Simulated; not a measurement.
**HfSiO4 (Hafnon): bands and screening cutoff converge together**

Aim: vary empty bands and screening cutoff apart and together in G0W0 on HfSiO4 (Hafnon).

Main program and level: unnamed code; G0W0 on PBE, plane waves, PAW; PAW set soft_1.

Most raw output is cut from this account.

### Step 1. Starting point

Symmetry: I4_1/amd, No. 141, tetragonal system. The conventional cell has a = 6.572 Å, b = 6.572 Å, c = 5.963 Å, α = 90.00°, β = 90.00°, γ = 90.00°. Nearest to Hf lie 8 O at 2.11 to 2.26 Å. Nearest to Si lie 4 O at 1.62 Å. Nearest to O lie 1 Si at 1.62 Å and 2 Hf at 2.11 to 2.26 Å. Farther neighbours and most contacts between anions are not listed.

The cell and positions come from the Crystallography Open Database and are kept as given unless a step says otherwise. Spin-orbit coupling is left out unless a step names it.

### Step 2. 103 empty bands, screening to 50 eV

Now the one-shot GW correction: screening in the RPA, then the self-energy of the levels asked for. This step takes PAW set soft_1 files.

input.yaml

```yaml
crystal:
  lattice:
    - [-3.28625, 3.28625, 2.9816]
    - [3.28625, -3.28625, 2.9816]
    - [3.28625, 3.28625, -2.9816]
  atoms:
    - { symbol: Hf, position: [0.75, 0.25, 0.5] }
    - { symbol: Hf, position: [0.0, 0.0, 0.0] }
    - { symbol: Si, position: [0.25, 0.75, 0.5] }
    - { symbol: Si, position: [0.5, 0.5, 0.0] }
    - { symbol: O, position: [0.1353, 0.3198, 0.8155] }
    - { symbol: O, position: [0.0698, 0.7543, 0.6845] }
    - { symbol: O, position: [0.5043, 0.3198, 0.1845] }
    - { symbol: O, position: [0.0698, 0.3853, 0.3155] }
    - { symbol: O, position: [0.6147, 0.9302, 0.6845] }
    - { symbol: O, position: [0.6802, 0.8647, 0.1845] }
    - { symbol: O, position: [0.2457, 0.9302, 0.3155] }
    - { symbol: O, position: [0.6802, 0.4957, 0.8155] }
kpoints:
  mp_grid: { grid: [4, 4, 4] }
hamiltonian:
  xc: pbe
  pseudopotentials: { kind: paw, paw: { folder: soft_1 } }
scf:
  occupations: { method: fixed }
gw:
  n_empty_bands: 103
  ecut_chi: 50
  qp_bands: [v4, c4]
  qp_kpoints: band_edges
  screening: { model: contour_deformation }
```

Launch:

```console
$ dft run input.yaml --threads 3 --pin off --max-ram 92160MiB --backend cuda --events-out ev --progress --plain --runs-dir out --devices 1 --max-vram 13GiB
```

Wall time 17 s (1 × NVIDIA H100 80GB HBM3 (shared by 6 runs) with 3 threads of AMD EPYC 7R13 (Zen 3), shared host); peak memory 1.2 GiB; 24 s of CPU time.

This step gave:

- bands summed: 157
- RPA ε∞ on this mesh (eigenvalues): 3.755, 3.755, 3.974
- plane waves in the screening matrix: 103
- q-points in the mesh: 64
- G0W0 gap on the mesh: 7.673 eV
- k of the valence top: 0, 0, 0
- k of the conduction bottom: 0, 0, -0.5
- starting gap on the mesh: 5.472 eV
- Z at the valence top: 0.7888
- Z at the conduction bottom: 0.8298
- least direct G0W0 gap on the computed points: 8.018 eV

The gap on the mesh goes from 5.47 eV to 7.67 eV, a correction of +2.20 eV. Between the two edge states, bare exchange in place of the xc potential would open the gap by 11.43 eV, and correlation takes back 9.23 eV.

### Step 3. 537 empty bands, screening to 50 eV

input.yaml: that of step 2 with these lines changed.

```diff
@@ -26,3 +26,3 @@
 gw:
-  n_empty_bands: 103
+  n_empty_bands: 537
   ecut_chi: 50
```

Run time: 36 s. Hardware: 1 × NVIDIA H100 80GB HBM3 (shared by 6 runs) with 3 threads; peak memory 1.7 GiB; 50 s of CPU time.

Numbers from this step:

* bands summed: 591
* RPA ε∞ on this mesh (eigenvalues): 3.765, 3.765, 3.983
* plane waves in the screening matrix: 103
* G0W0 gap on the mesh: 7.422 eV
* k of the valence top: 0, 0, 0
* k of the conduction bottom: 0, 0, -0.5
* starting gap on the mesh: 5.472 eV
* least direct G0W0 gap on the computed points: 7.871 eV

Against the run with 4×4×4 mesh, 103 empty bands, screening to 50 eV, PAW set soft_1 files, the gap moves by −0.25 eV.

### Step 4. 292 empty bands, screening to 100 eV

Bands and screening cutoff are moved together, since each hides the error of the other.

input.yaml: that of step 3 with these lines changed.

```diff
@@ -26,4 +26,4 @@
 gw:
-  n_empty_bands: 537
-  ecut_chi: 50
+  n_empty_bands: 292
+  ecut_chi: 100
   qp_bands: [v4, c4]
```

Run time: 31 s. Hardware: 1 × NVIDIA H100 80GB HBM3 (shared by 6 runs) with 3 threads; peak memory 1.5 GiB; 42 s of CPU time.

The G0W0 gap on the mesh is 7.462 eV.

### Step 5. 1519 empty bands, screening to 100 eV

input.yaml: that of step 4 with these lines changed.

```diff
@@ -26,3 +26,3 @@
 gw:
-  n_empty_bands: 292
+  n_empty_bands: 1519
   ecut_chi: 100
```

Run time: 2.2 min. Hardware: 1 × NVIDIA H100 80GB HBM3 (shared by 6 runs) with 3 threads; peak memory 3.7 GiB; 4.1 min of CPU time.

The G0W0 gap on the mesh is 7.401 eV.

### Step 6. 103 empty bands, screening to 150 eV

input.yaml: that of step 5 with these lines changed.

```diff
@@ -26,4 +26,4 @@
 gw:
-  n_empty_bands: 1519
-  ecut_chi: 100
+  n_empty_bands: 103
+  ecut_chi: 150
   qp_bands: [v4, c4]
```

Wall time 19 s (1 × NVIDIA H100 80GB HBM3 (shared by 6 runs) with 3 threads); peak memory 1.7 GiB.

The G0W0 gap on the mesh is 7.651 eV.

### Step 7. 537 empty bands, screening to 150 eV

input.yaml: that of step 6 with these lines changed.

```diff
@@ -26,3 +26,3 @@
 gw:
-  n_empty_bands: 103
+  n_empty_bands: 537
   ecut_chi: 150
```

The job ended after 54 s (1 × NVIDIA H100 80GB HBM3 (shared by 6 runs) with 3 threads; peak memory 2.2 GiB).

The G0W0 gap on the mesh is 7.524 eV.

### Step 8. 954 empty bands, screening to 220 eV

input.yaml: that of step 7 with these lines changed.

```diff
@@ -26,4 +26,4 @@
 gw:
-  n_empty_bands: 537
-  ecut_chi: 150
+  n_empty_bands: 954
+  ecut_chi: 220
   qp_bands: [v4, c4]
```

Run time: 67 s. Hardware: 1 × NVIDIA H100 80GB HBM3 (shared by 6 runs) with 3 threads; peak memory 3.7 GiB; 2 min of CPU time.

The G0W0 gap on the mesh is 7.588 eV.

### Step 9. 292 empty bands, screening to 300 eV

input.yaml: that of step 8 with these lines changed.

```diff
@@ -26,4 +26,4 @@
 gw:
-  n_empty_bands: 954
-  ecut_chi: 220
+  n_empty_bands: 292
+  ecut_chi: 300
   qp_bands: [v4, c4]
```

Wall time 40 s (1 × NVIDIA H100 80GB HBM3 (shared by 6 runs) with 3 threads); peak memory 5.9 GiB; 56 s of CPU time.

The G0W0 gap on the mesh is 7.562 eV.

### Step 10. The grid

Start PBE, 4×4×4 mesh. Times are wall times on 1 × NVIDIA H100 80GB HBM3 (shared by 6 runs) with 3 threads of AMD EPYC 7R13 (Zen 3), shared host, good to a factor of about two.

```csv
cutoff (eV),plane waves at q = 0,bands summed,gap (eV),Σc valence (eV),Σc conduction (eV),time
50,103,157,7.673,5.01,-4.22,17 s
50,103,591,7.422,4.78,-4.70,36 s
100,297,346,7.462,4.82,-4.62,31 s
100,297,1573,7.401,4.65,-4.85,2.2 min
150,537,157,7.651,5.19,-4.07,19 s
150,537,591,7.524,4.62,-4.76,54 s
220,951,1008,7.588,4.45,-4.86,67 s
300,1513,346,7.562,4.80,-4.54,40 s
```

### Step 11. Outcome

- 157 bands, 50 eV: 7.673 eV
- 591 bands, 50 eV: 7.422 eV
- 346 bands, 100 eV: 7.462 eV
- 1573 bands, 100 eV: 7.401 eV
- 157 bands, 150 eV: 7.651 eV
- 591 bands, 150 eV: 7.524 eV
- 1008 bands, 220 eV: 7.588 eV
- 346 bands, 300 eV: 7.562 eV
- estimated limit along the diagonal: 7.68 eV
- mesh and start: 4×4×4, PBE

At 50 eV, going from 157 to 591 bands moves the gap by −0.25 eV. At 100 eV, going from 346 to 1573 bands moves the gap by −0.06 eV. At 150 eV, going from 157 to 591 bands moves the gap by −0.13 eV. At 157 bands, raising the cutoff from 50 to 150 eV moves it by −0.02 eV. At 591 bands, raising the cutoff from 50 to 150 eV moves it by +0.10 eV. At 346 bands, raising the cutoff from 100 to 300 eV moves it by +0.10 eV. Along the diagonal, where both rise together, the two highest rungs point to 7.68 eV. Gaps are over the mesh's points; an edge off the mesh would be missed. A low cutoff hides what high bands add, so a band series at one cutoff can look settled before the gap is. The many-body steps are scalar-relativistic: spin-orbit coupling is not in them.

[Paths, hosts, dates, memory and timing lines, banners, echoed tables and standing remarks are left out of the program output.]

[Logs are printed without paths, hosts, clocks, repeated set-up lines and the standing remarks that a program may print on its own settings, such as how far it seeks lower states.]

[Runs of the session that timed out or met a known fault of the program may be left out.]

[Cells called generated may have been cut or substituted from an entry of the Crystallography Open Database or the Materials Project.]

[Hosts, paths, dates, database ids (printed as entryN), source tags and the programs' standing remarks are cut or masked in the printed files.]
